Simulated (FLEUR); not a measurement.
# CrPdO2: a ladder in the basis cutoff, part 2 of 2

Wanted: the cheapest choice of the basis cutoff that holds the magnetic results of CrPdO2.

FLEUR MaX-R8.1; PBE with U = 3.5 eV on Cr d; all-electron FLAPW, Dirac cores, scalar-relativistic bands.

So far, largest spin moment in the muffin-tin sphere (μB): step 2 (rung 1 (Kmax 2.64 1/bohr), start ferro +) 2.82; step 3 (kmax 3.3 1/bohr, gmax 9.9 1/bohr) 2.87; step 4 (kmax 3.96 1/bohr, gmax 11.9 1/bohr) 2.87.

## (5) Rung 4 (Kmax 4.62 1/bohr), start ferro +

inp.xml

```
<?xml version="1.0" encoding="UTF-8" standalone="no"?>
<fleurInput fleurInputVersion="0.39">
   <comment>
      CrPdO2
   </comment>
   <calculationSetup>
      <cutoffs Kmax="4.62" Gmax="13.9" GmaxXC="13.9" numbands="0"/>
      <scfLoop itmax="130" minDistance="0.0001" maxIterBroyd="15" imix="Anderson" alpha="0.05" precondParam="0.0" spinf="2.0" sdNocoIR="T"/>
      <coreElectrons ctail="T" frcor="F" kcrel="0" coretail_lmax="0"/>
      <xcFunctional name="pbe" relativisticCorrections="F"/>
      <magnetism jspins="2"/>
      <soc l_soc="F" theta="0.0" phi="0.0" spav="F"/>
      <expertModes spex="0" secvar="F"/>
      <geometryOptimization l_f="F" forcealpha="1.0" forcemix="BFGS" epsdisp="0.00001" epsforce="0.00001"/>
      <ldaU l_linMix="F" mixParam="0.05" spinf="1.0"/>
   </calculationSetup>
   <cell>
      <bzIntegration valenceElectrons="42.0" mode="hist" fermiSmearingEnergy="0.00183747">
         <kPointListSelection listName="default-1"/>
         <xi:include xmlns:xi="http://www.w3.org/2001/XInclude" href="kpts.xml"> </xi:include>
      </bzIntegration>
      <xi:include xmlns:xi="http://www.w3.org/2001/XInclude" href="sym.xml"> </xi:include>
      <bulkLattice scale="1.0">
         <bravaisMatrix>
            <row-1>    2.7817832282459318     1.6060632955983400    11.3750129740966681</row-1>
            <row-2>   -2.7817832282459318     1.6060632955983400    11.3750129740966681</row-2>
            <row-3>    0.0000000000000000    -3.2121265913667556    11.3750129740777712</row-3>
         </bravaisMatrix>
      </bulkLattice>
   </cell>
   <atomSpecies>
      <species name="Chromium (3.000" element="Cr" atomicNumber="24">
         <mtSphere radius="2.32" gridPoints="767" logIncrement="0.016"/>
         <atomicCutoffs lmax="8" lnonsphr="6"/>
         <electronConfig flipSpins="F">
            <coreConfig>(1s1/2) (2s1/2) (2p1/2) (2p3/2)</coreConfig>
            <valenceConfig>(3s1/2) (3p1/2) (3p3/2) (4s1/2) (3d3/2) (3d5/2)</valenceConfig>
            <stateOccupation state="(4s1/2)" spinUp="0.5" spinDown="0.5"/>
            <stateOccupation state="(3d3/2)" spinUp="1.0" spinDown="1.0"/>
            <stateOccupation state="(3d5/2)" spinUp="3.0" spinDown="0.0"/>
         </electronConfig>
         <energyParameters s="4" p="4" d="3" f="4"/>
         <ldaU l="2" U="3.5" J="0.0" l_amf="F"/>
         <lo type="SCLO" l="0" n="3" eDeriv="0"/>
         <lo type="SCLO" l="1" n="3" eDeriv="0"/>
      </species>
      <species name="Palladium (Pd)" element="Pd" atomicNumber="46">
         <mtSphere radius="2.39" gridPoints="791" logIncrement="0.016"/>
         <atomicCutoffs lmax="8" lnonsphr="6"/>
         <electronConfig flipSpins="F">
            <coreConfig>(1s1/2) (2s1/2) (2p1/2) (2p3/2) (3s1/2) (3p1/2) (3p3/2) (4s1/2) (3d3/2) (3d5/2)</coreConfig>
            <valenceConfig>(4p1/2) (4p3/2) (5s1/2) (4d3/2) (4d5/2)</valenceConfig>
            <stateOccupation state="(5s1/2)" spinUp="0.500000" spinDown="0.500000"/>
            <stateOccupation state="(4d3/2)" spinUp="1.800000" spinDown="1.800000"/>
            <stateOccupation state="(4d5/2)" spinUp="2.700000" spinDown="2.700000"/>
         </electronConfig>
         <energyParameters s="5" p="5" d="4" f="4"/>
         <lo type="SCLO" l="1" n="4" eDeriv="0"/>
      </species>
      <species name="Oxygen (O)" element="O" atomicNumber="8">
         <mtSphere radius="1.31" gridPoints="433" logIncrement="0.024"/>
         <atomicCutoffs lmax="6" lnonsphr="4"/>
         <electronConfig flipSpins="F">
            <coreConfig>(1s1/2)</coreConfig>
            <valenceConfig>(2s1/2) (2p1/2) (2p3/2)</valenceConfig>
            <stateOccupation state="(2p1/2)" spinUp="0.666667" spinDown="0.666667"/>
            <stateOccupation state="(2p3/2)" spinUp="1.333333" spinDown="1.333333"/>
         </electronConfig>
         <energyParameters s="2" p="2" d="3" f="4"/>
      </species>
   </atomSpecies>
   <atomGroups>
      <atomGroup species="Chromium (3.000">
         <relPos label="                   1">1.000/2.000 1.000/2.000 1.000/2.000</relPos>
         <force calculate="T" relaxXYZ="TTT"/>
      </atomGroup>
      <atomGroup species="Palladium (Pd)">
         <relPos label="                   2">.0000000000 .0000000000 .0000000000</relPos>
         <force calculate="T" relaxXYZ="TTT"/>
      </atomGroup>
      <atomGroup species="Oxygen (O)">
         <relPos label="                   3">-.1113259100 -.1113259100 -.1113259100</relPos>
         <relPos label="                   4">.1113259100 .1113259100 .1113259100</relPos>
         <force calculate="T" relaxXYZ="TTT"/>
      </atomGroup>
   </atomGroups>
   <output dos="F" band="F" slice="F">
      <bandDOS minEnergy="-.5*Htr" maxEnergy="0.5*Htr" sigma="0.015" storeEVData="T"/>
      <plotting iplot="0" polar="F">
         <plot TwoD="T" vec1="  1.0  0.0  0.0" vec2="  0.0  1.0  0.0" vec3="  0.0  0.0  1.0" zero="  0.0  0.0  0.0" file="plot"/>
      </plotting>
      <moessbauerParams electricFieldGradient="F" isomerShift="F" coreHyperfine="F" valenceHyperfine="F"/>
   </output>
</fleurInput>
```

crystal.txt

```
CrPdO2
&input film=F cartesian=F /
1.47205629008  0.84989209531  6.01939763970
-1.47205629008  0.84989209531  6.01939763970
0.00000000000  -1.69978419071  6.01939763969
1.8897261246
1.0 1.0 1.0

4
24 0.50000000000  0.50000000000  0.50000000000 : 3.000
46 0.00000000000  0.00000000000  0.00000000000
8 0.88867409000  0.88867409000  0.88867409000
8 0.11132591000  0.11132591000  0.11132591000

&kpt div1=8 div2=8 div3=8 gamma=T /
```

Command:

```
$ OMP_NUM_THREADS=1 inpgen -f crystal.txt > inpgen.log  # inp.xml is then edited as shown
$ OMP_NUM_THREADS=1 mpirun -n 2 fleur_MPI > fleur.log
```

Log:

```text
[banner, memory and clock lines left out]
Welcome to FLEUR        (www.flapw.de)
      MaX-Release 8.1          (www.max-centre.eu)

 ========== k-point set info ==========
 Selected k-point list: default-1
 k-point list type: mesh
 0 x 0 x 0
 Number of k points: 66

 [... set-up left out ...]
 no density matrix found ... skipping LDA+U
 Reset of history
 Iteration:     1   Distance:      42.75515680 me/bohr^3
 Iteration:     2   Distance:      33.86153456 me/bohr^3
 Iteration:     3   Distance:      29.09761482 me/bohr^3
 Iteration:     4   Distance:      14.83424342 me/bohr^3
[...]
[... left out ...]
            <freeEnergy value="-6248.4092203024"/>
            <extrapolationTo0K value="-6248.4090103412"/>
         </totalEnergy>
         [... left out ...]
         <ldaUDensityMatrixConvergence>
            <distance spin="1" distance="0.000001"/>
            <distance spin="2" distance="0.000001"/>
         </ldaUDensityMatrixConvergence>
         <densityConvergence units="me/bohr^3">
            <chargeDensity spin="1" distance="0.0000213720"/>
            <chargeDensity spin="2" distance="0.0000190403"/>
            <overallChargeDensity distance="0.0000273660"/>
            <spinDensity distance="0.0000298277"/>
         </densityConvergence>
      </iteration>
```

It took 6.5 min on 2 MPI ranks of Intel Xeon Platinum 8375C at 2.90GHz (Ice Lake), shared host; peak memory 0.24 GiB.

This step gave:

- free energy: -170027.8767 eV
- program's band gap on this mesh (in a metal only a level spacing): 0.005060 eV
- magnetization: 2.907 μB
- final state: ferromagnetic
- largest moment: 2.865 μB

The largest moment is that of rung 3, at 1.6 times its CPU time.

## (6) Rung 5 (Kmax 5.28 1/bohr), start ferro +

inp.xml, as its differences from that of step 5:

```diff
@@ -6,3 +6,3 @@
    <calculationSetup>
-      <cutoffs Kmax="4.62" Gmax="13.9" GmaxXC="13.9" numbands="0"/>
+      <cutoffs Kmax="5.28" Gmax="15.8" GmaxXC="15.8" numbands="0"/>
       <scfLoop itmax="130" minDistance="0.0001" maxIterBroyd="15" imix="Anderson" alpha="0.05" precondParam="0.0" spinf="2.0" sdNocoIR="T"/>
```

crystal.txt is that of step 5.

Log:

```text
[banner, memory and clock lines left out]
Welcome to FLEUR        (www.flapw.de)
      MaX-Release 8.1          (www.max-centre.eu)

 ========== k-point set info ==========
 Selected k-point list: default-1
 k-point list type: mesh
 0 x 0 x 0
 Number of k points: 66

 [... set-up left out ...]
 no density matrix found ... skipping LDA+U
 Reset of history
 Iteration:     1   Distance:      43.59591053 me/bohr^3
 Iteration:     2   Distance:      34.54168781 me/bohr^3
 Iteration:     3   Distance:      29.59587047 me/bohr^3
 Iteration:     4   Distance:      14.69100177 me/bohr^3
[...]
[... left out ...]
            <freeEnergy value="-6248.4251442222"/>
            <extrapolationTo0K value="-6248.4249344687"/>
         </totalEnergy>
         [... left out ...]
         <ldaUDensityMatrixConvergence>
            <distance spin="1" distance="0.000001"/>
            <distance spin="2" distance="0.000001"/>
         </ldaUDensityMatrixConvergence>
         <densityConvergence units="me/bohr^3">
            <chargeDensity spin="1" distance="0.0000226187"/>
            <chargeDensity spin="2" distance="0.0000201036"/>
            <overallChargeDensity distance="0.0000297684"/>
            <spinDensity distance="0.0000307468"/>
         </densityConvergence>
      </iteration>
```

It took 11 min on 2 MPI ranks; peak memory 0.28 GiB.

This step gave:

```
free energy                                                       : -170028.3100 eV
program's band gap on this mesh (in a metal only a level spacing) : 0.005281 eV
magnetization                                                     : 2.908 μB
final state                                                       : ferromagnetic
largest moment                                                    : 2.866 μB
```

The largest moment is that of rung 4, at 1.7 times its CPU time.

## (7) The rungs together

Ladder, by row:

| rung | Kmax (1/bohr) | state from the first start | moment, first (μB) | CPU time (s), all starts |
| --- | --- | --- | --- | --- |
| 1 | 2.64 | ferromagnetic | 2.824 | 145.4 |
| 2 | 3.3 | ferromagnetic | 2.868 | 218.8 |
| 3 | 3.96 | ferromagnetic | 2.868 | 457.3 |
| 4 | 4.62 | ferromagnetic | 2.865 | 733.2 |
| 5 | 5.28 | ferromagnetic | 2.866 | 1264 |

## (8) Summary of results

- range of the moment in the table, first start: 2.82 to 2.87 μB
- range of CPU time: 2.4 min to 21 min
- first rung from which all stay within 0.03 μB of the last: 2

From rung 2 on the result stays within 0.0020 μB of the last rung, inside the margin of 0.03 μB set for it, at 17 % of the last rung's cost. Only the parallel order fits this cell, so the ladder says nothing of other orders.

[Logs and program files are shortened in this print: banners, set-up blocks, solver, clock and traceback lines can be left out without a mark of their own.]

[Logs are printed without paths, hosts, clocks, repeated set-up lines and the standing remarks that a program may print on its own settings, such as how far it seeks lower states.]

[Hosts, paths, dates, database ids (printed as entryN), source tags and the programs' standing remarks are cut or masked in the printed files.]

[Where a cell is said to come from a database of computed structures, the database is the Materials Project.]
